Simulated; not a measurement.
## One crystal, many levels of theory: Sn2SbS2I3 (Cmcm)

What gap does each level of theory give for Sn2SbS2I3 (Cmcm), and in what time?

Calculated with an electronic-structure code; density functionals, hybrids and G0W0, plane waves, PAW.

Most raw output is cut from this account.

### Step 1. The starting structure

It takes space group Cmcm (No. 63, orthorhombic). The conventional cell has a = 4.349 Å, b = 14.465 Å, c = 16.048 Å, α = 90.00°, β = 90.00°, γ = 90.00°. Sn has 3 S at 2.62 to 2.78 Å and 2 I at 3.42 Å nearest. Sb has 2 S at 2.81 Å and 6 I at 3.03 to 3.49 Å nearest. Nearest to S lie 3 Sn at 2.62 to 2.78 Å and 1 Sb at 2.81 Å. Nearest to I lie 2 Sn at 3.42 Å and 2 Sb at 3.49 Å. I has 2 Sb at 3.03 Å nearest. Farther neighbours and most contacts between anions are not listed.

Structure file:

```cif
data_structure
_symmetry_space_group_name_H-M 'P 1'
_symmetry_Int_Tables_number 1
_cell_length_a 7.5523
_cell_length_b 7.5523
_cell_length_c 16.0479
_cell_angle_alpha 90.000
_cell_angle_beta 90.000
_cell_angle_gamma 146.535
_cell_volume 504.74
loop_
_atom_site_label
_atom_site_type_symbol
_atom_site_fract_x
_atom_site_fract_y
_atom_site_fract_z
_atom_site_occupancy
Sn1 Sn 0.86676 0.13324 0.47930 1
Sn2 Sn 0.13324 0.86676 0.97930 1
Sn3 Sn 0.13324 0.86676 0.52070 1
Sn4 Sn 0.86676 0.13324 0.02070 1
Sb5 Sb 0.79587 0.20413 0.75000 1
Sb6 Sb 0.20413 0.79587 0.25000 1
S7 S 0.27125 0.72875 0.08539 1
S8 S 0.27125 0.72875 0.41461 1
S9 S 0.72875 0.27125 0.58539 1
S10 S 0.72875 0.27125 0.91461 1
I11 I 0.56732 0.43268 0.13242 1
I12 I 0.43268 0.56732 0.63242 1
I13 I 0.85018 0.14982 0.25000 1
I14 I 0.43268 0.56732 0.86758 1
I15 I 0.56732 0.43268 0.36758 1
I16 I 0.14982 0.85018 0.75000 1
```

The cell and positions are those that the Materials Project relaxed with its own functionals (PBE, PBE+U or r2SCAN), kept fixed. Spin-orbit coupling is left out unless a step names it. The default PAW set here is soft_2. Its files were made with PBE.

### Step 2. LDA on the 6×6×2 mesh

Levels along a band path and on the mesh show where this functional puts the band edges.

This step: DFT, LDA, plane waves, PAW.

The input, input.yaml:

```yaml
crystal:
  lattice:
    - [2.174357, -7.232554, 0.0]
    - [2.174357, 7.232554, 0.0]
    - [0.0, 0.0, 16.047896]
  atoms:
    - { symbol: Sn, position: [0.866762, 0.133238, 0.479299] }
    - { symbol: Sn, position: [0.133238, 0.866762, 0.979299] }
    - { symbol: Sn, position: [0.133238, 0.866762, 0.520701] }
    - { symbol: Sn, position: [0.866762, 0.133238, 0.020701] }
    - { symbol: Sb, position: [0.795872, 0.204128, 0.75] }
    - { symbol: Sb, position: [0.204128, 0.795872, 0.25] }
    - { symbol: S, position: [0.271246, 0.728754, 0.085388] }
    - { symbol: S, position: [0.271246, 0.728754, 0.414612] }
    - { symbol: S, position: [0.728754, 0.271246, 0.585388] }
    - { symbol: S, position: [0.728754, 0.271246, 0.914612] }
    - { symbol: I, position: [0.567315, 0.432685, 0.132419] }
    - { symbol: I, position: [0.432685, 0.567315, 0.632419] }
    - { symbol: I, position: [0.850178, 0.149822, 0.25] }
    - { symbol: I, position: [0.432685, 0.567315, 0.867581] }
    - { symbol: I, position: [0.567315, 0.432685, 0.367581] }
    - { symbol: I, position: [0.149822, 0.850178, 0.75] }
kpoints:
  mp_grid: { grid: [6, 6, 2] }
  band_path:
    path:
      - [[0.0, 0.0, 0.0], [-0.5, 0.5, 0.0], [-0.27259531, 0.72740469, 0.0]]
      - [[0.27259531, 0.27259531, 0.0], [0.0, 0.0, 0.0], [0.0, 0.0, 0.5], [0.27259531, 0.27259531, 0.5]]
      - [[-0.27259531, 0.72740469, 0.5], [-0.5, 0.5, 0.5], [-0.5, 0.5, 0.0]]
      - [[0.0, 0.0, 0.0], [0.0, 0.5, 0.0], [0.0, 0.5, 0.5], [0.0, 0.0, 0.5], [-0.5, 0.5, 0.5]]
    npoints: 10
hamiltonian:
  xc: lda
scf:
  occupations: { method: fermi_dirac, width: 0.02 }
  n_extra_bands: 9
output:
  eigenvalues: true
```

The run is started by

```console
$ dft run input.yaml --threads 16 --pin off --max-ram 82944MiB --backend cuda --events-out ev --progress --plain --runs-dir out --devices 1 --max-vram 78GiB
```

The job ended after 5.9 s (1 × NVIDIA GB200 (shared by 2 runs) with 16 threads of Arm Neoverse V2, shared host; peak memory 1.3 GiB; 57 s of CPU time).

Numbers from this step:

```
filled bands         : 106
gap                  : 0.5614 eV
valence top at       : k = (-0.450, 0.450, 0.000)
conduction bottom at : Y
least direct gap     : 0.5615 eV
```

Over mesh and path the gap is 0.561 eV, from k = (-0.450, 0.450, 0.000) to k = (-0.500, 0.500, 0.000), and equal within 1 meV to the least direct gap at k = (-0.500, 0.500, 0.000).

### Step 3. LDA+SOC on the 6×6×2 mesh

This run has two-component orbitals with spin-orbit coupling.

This step: DFT, LDA with spin-orbit coupling, plane waves, PAW.

input.yaml, the sections that differ from step 2:

```yaml
kpoints:
  mp_grid: { grid: [6, 6, 2] }
  band_path:
    path:
      - [0.0, 0.0, 0.0]
      - [-0.5, 0.5, 0.0]
      - [-0.27259531, 0.72740469, 0.0]
      - [0.27259531, 0.27259531, 0.0]
      - [0.0, 0.0, 0.5]
      - [0.27259531, 0.27259531, 0.5]
      - [-0.27259531, 0.72740469, 0.5]
      - [-0.5, 0.5, 0.5]
      - [-0.45, 0.45, 0.0]
    npoints: 1
scf:
  occupations: { method: fermi_dirac, width: 0.02 }
  n_extra_bands: 18
magnetization:
  noncollinear: true
  spin_orbit: true
# crystal, hamiltonian, output: as in step 2
```

It took 15 s on 1 × NVIDIA GB200 (shared by 2 runs) with 16 threads; peak memory 2.2 GiB.

This step gave:

| Quantity | Value |
| --- | --- |
| gap | 0.4471 eV |
| valence top at | Y |
| conduction bottom at | Y |
| least direct gap | 0.4471 eV |

Over mesh and listed points the gap is 0.447 eV, direct, at k = (-0.500, 0.500, 0.000). LDA+SOC against LDA: 0.447 − 0.561 = −0.114 eV. Mesh, set of files and cutoff are the same, but the valence top lies at another k point, so this need not be the shift of one pair of states. The spin-orbit run sees mesh and listed points alone, so its gap is an upper bound: the coupling can move an edge off these points, and the change over the zone, its sign included where it is small, is not known.

### Step 4. HSE06 on the 4×4×2 mesh

HSE06 mixes in a quarter of exact exchange at short range.

This step: DFT, HSE06, plane waves, PAW.

input.yaml, as its differences from that of step 3:

```diff
@@ -23,3 +23,3 @@
 kpoints:
-  mp_grid: { grid: [6, 6, 2] }
+  mp_grid: { grid: [4, 4, 2] }
   band_path:
@@ -37,9 +37,6 @@
 hamiltonian:
-  xc: lda
+  xc: hse06
 scf:
-  occupations: { method: fermi_dirac, width: 0.02 }
-  n_extra_bands: 18
-magnetization:
-  noncollinear: true
-  spin_orbit: true
+  occupations: { method: fixed }
+  n_extra_bands: 9
 output:
```

Elapsed: 51 s, on 1 × NVIDIA GB200 (shared by 2 runs) with 16 threads; peak memory 3.8 GiB; 8.2 min of CPU time.

Numbers from this step:

- gap: 1.148 eV
- valence top at: Y
- conduction bottom at: Y
- least direct gap: 1.148 eV
- exact-exchange fraction: 0.25

Over mesh and listed points the gap is 1.148 eV, direct, at k = (-0.500, 0.500, 0.000). HSE06 against LDA: 1.148 − 0.561 = +0.587 eV. The runs also differ in mesh (6×6×2 and 4×4×2), and the valence top lies at another k point, so how much of this comes from the functional alone is not known.

### Step 5. G0W0@LDA, 4×4×2 mesh, 1506 empty bands, screening to 120 eV, hard PAW files

G0W0 replaces the xc potential by a self-energy built once from the orbitals of the start. Levels are corrected in the window of bands that the input names, at points of the mesh.

This step: G0W0 on LDA, plane waves, PAW.

input.yaml, as its differences from that of step 4:

```diff
@@ -24,20 +24,12 @@
   mp_grid: { grid: [4, 4, 2] }
-  band_path:
-    path:
-      - [0.0, 0.0, 0.0]
-      - [-0.5, 0.5, 0.0]
-      - [-0.27259531, 0.72740469, 0.0]
-      - [0.27259531, 0.27259531, 0.0]
-      - [0.0, 0.0, 0.5]
-      - [0.27259531, 0.27259531, 0.5]
-      - [-0.27259531, 0.72740469, 0.5]
-      - [-0.5, 0.5, 0.5]
-      - [-0.45, 0.45, 0.0]
-    npoints: 1
 hamiltonian:
-  xc: hse06
+  xc: lda
+  pseudopotentials: { kind: paw, source: dft }
 scf:
   occupations: { method: fixed }
-  n_extra_bands: 9
-output:
-  eigenvalues: true
+gw:
+  n_empty_bands: 1506
+  ecut_chi: 120.0
+  qp_bands: [v4, c4]
+  qp_kpoints: band_edges
+  screening: { model: contour_deformation }
```

Wall time 5.1 min (1 × NVIDIA GB200 (shared by 2 runs) with 16 threads); peak memory 15 GiB; 11 min of CPU time.

Numbers from this step:

* bands summed: 1634
* RPA ε∞ on this mesh (eigenvalues): 9.374, 13.08, 13.11
* plane waves in the screening matrix: 1511
* G0W0 gap over the corrected points: 1.106 eV
* k of the valence top: -0.5, -0.5, 0
* k of the conduction bottom: -0.5, -0.5, 0
* starting gap on the mesh: 0.5611 eV
* Z at the valence top: 0.7323
* Z at the conduction bottom: 0.7586
* least direct G0W0 gap over the corrected points: 1.106 eV

Over 12 of 14 irreducible mesh points the G0W0 gap is 1.106 eV, direct, at k = (-0.500, -0.500, 0.000). The LDA gap of this run on the mesh is 0.561 eV. The two states that bound the G0W0 gap lie that far apart at the start, so the correction of the gap is 1.106 − 0.561 = +0.545 eV. The program's warnings for this run: eigensolver not converged; metallic iterate.

### Step 6. All levels together

Each gap is the least one over the points named; times are wall times on shared hosts, not benchmarks. A G0W0 time includes the run's own self-consistent start. Runs with listed points see these and the mesh alone, so an edge that moves elsewhere is missed. Rows marked * are further runs, not shown as steps, whose inputs differ from the G0W0 step on the same start in the columns given; solver thresholds can differ too. Symmetry makes (-0.500, 0.500, 0.000) and (-0.500, -0.500, 0.000) one point.

```tsv
level	mesh	files, cutoff	bands summed, screening	points	gap (eV)	valence top	conduction bottom	least direct gap (eV)	time
LDA	6×6×2	soft_2 PAW, 420 eV	-	mesh and path	0.561	(-0.450, 0.450, 0.000)	(-0.500, 0.500, 0.000)	0.561	5.9 s
LDA+SOC	6×6×2	soft_2 PAW, 420 eV	-	mesh and listed points	0.447	(-0.500, 0.500, 0.000)	(-0.500, 0.500, 0.000)	0.447	15 s
HSE06	4×4×2	soft_2 PAW, 420 eV	-	mesh and listed points	1.148	(-0.500, 0.500, 0.000)	(-0.500, 0.500, 0.000)	1.148	51 s
G0W0@LDA*	4×4×2	hard PAW, 640 eV	799, 70 eV	12 of 14 irreducible mesh points	1.046	(-0.500, -0.500, 0.000)	(-0.500, -0.500, 0.000)	1.046	2.6 min
G0W0@LDA	4×4×2	hard PAW, 640 eV	1634, 120 eV	12 of 14 irreducible mesh points	1.106	(-0.500, -0.500, 0.000)	(-0.500, -0.500, 0.000)	1.106	5.1 min
G0W0@LDA*	6×6×2	hard PAW, 640 eV	799, 70 eV	21 of 26 irreducible mesh points	1.051	(-0.500, -0.500, 0.000)	(-0.500, -0.500, 0.000)	1.051	8.3 min
```

### Step 7. Results

* LDA, over mesh and path: 0.561 eV
* LDA+SOC, over mesh and listed points: 0.447 eV
* HSE06, over mesh and listed points: 1.148 eV
* G0W0@LDA (1634 bands, 4×4×2), over 12 of 14 irreducible mesh points: 1.106 eV
* known limits: finite bands, screening cutoff and k mesh; no spin-orbit coupling in G0W0

What this shows: The rows run from 0.447 eV (LDA+SOC) to 1.148 eV (HSE06). They differ in mesh, files, plane-wave cutoff, bands and screening cutoff of G0W0 and the points over which the gap was sought as well as in level, so only pairs that share these are like for like. No two rows share mesh, files, cutoffs and edge points. G0W0@LDA (1634 bands, 4×4×2) moves the gap of its own start on the mesh by 1.106 − 0.561 = +0.545 eV, between the same two levels. Over mesh and path, LDA puts the valence top at k = (-0.450, 0.450, 0.000), which is no corrected point. The start's gap on the mesh of the G0W0 run, 0.561 eV, is no wider than the 0.561 eV found there (the runs differ in mesh (6×6×2 and 4×4×2), files (soft_2 PAW and hard PAW) and plane-wave cutoff (420 eV and 640 eV)), so it is not shown that this mesh misses an edge. Levels at other points were not corrected, so a lower G0W0 gap elsewhere in the zone is not ruled out. What spin-orbit coupling does to the G0W0 levels was not computed, so no sum with the G0W0 gap is formed. For G0W0@LDA: from 799 bands and 70 eV to 1634 bands and 120 eV the gap moves by 1.106 − 1.046 = +0.060 eV; bands and screening cutoff rise together, so their parts are not told apart. Two runs can't test a law of convergence, so the limit is not known. With the 6×6×2 mesh in place of the 4×4×2 mesh and all else as in the G0W0@LDA row with 799 bands, the gap differs by 1.051 − 1.046 = +0.005 eV, and that of the start by 0.561 − 0.561 = +0.000 eV. For G0W0@LDA (1634 bands, 4×4×2): the program's warnings for this run: eigensolver not converged; metallic iterate. For the further run with 799 bands on the 4×4×2 mesh, the program warns: metallic iterate. For the further run with 799 bands on the 6×6×2 mesh, the program warns: metallic iterate. The G0W0 runs are scalar-relativistic. G0W0 is shown with one set of atomic data (hard PAW), so the error from the files is not known here. Failed or unusable runs of this series, left out of the table: G0W0@HSE06 (4×4×2 mesh, hard PAW files, 640 eV, 1506 empty bands) reached its time limit after 15 min; HSE06+SOC (4×4×2 mesh, soft_2 PAW files, 420 eV) reached its time limit after 62 s.

[Paths, hosts, dates, memory and timing lines, banners, echoed tables and standing remarks are left out of the program output.]

[Logs are printed without paths, hosts, clocks, repeated set-up lines and the standing remarks that a program may print on its own settings, such as how far it seeks lower states.]

[Runs of the session that timed out or met a known fault of the program may be left out.]

[Cells called generated may have been cut or substituted from an entry of the Crystallography Open Database or the Materials Project.]

[Hosts, paths, dates, database ids (printed as entryN), source tags and the programs' standing remarks are cut or masked in the printed files.]

[Where an RPA ε∞ is given, it is that of the G0W0 mesh and is not shown converged in it. Names of k-points follow the symmetry that the program found, which can be lower than the space group named. Band edges on a path are those of the sampled points; other points can move an edge, and change direct to indirect where valleys lie close.]

[Hybrid gaps are those of their k-mesh and are not shown converged in it.]
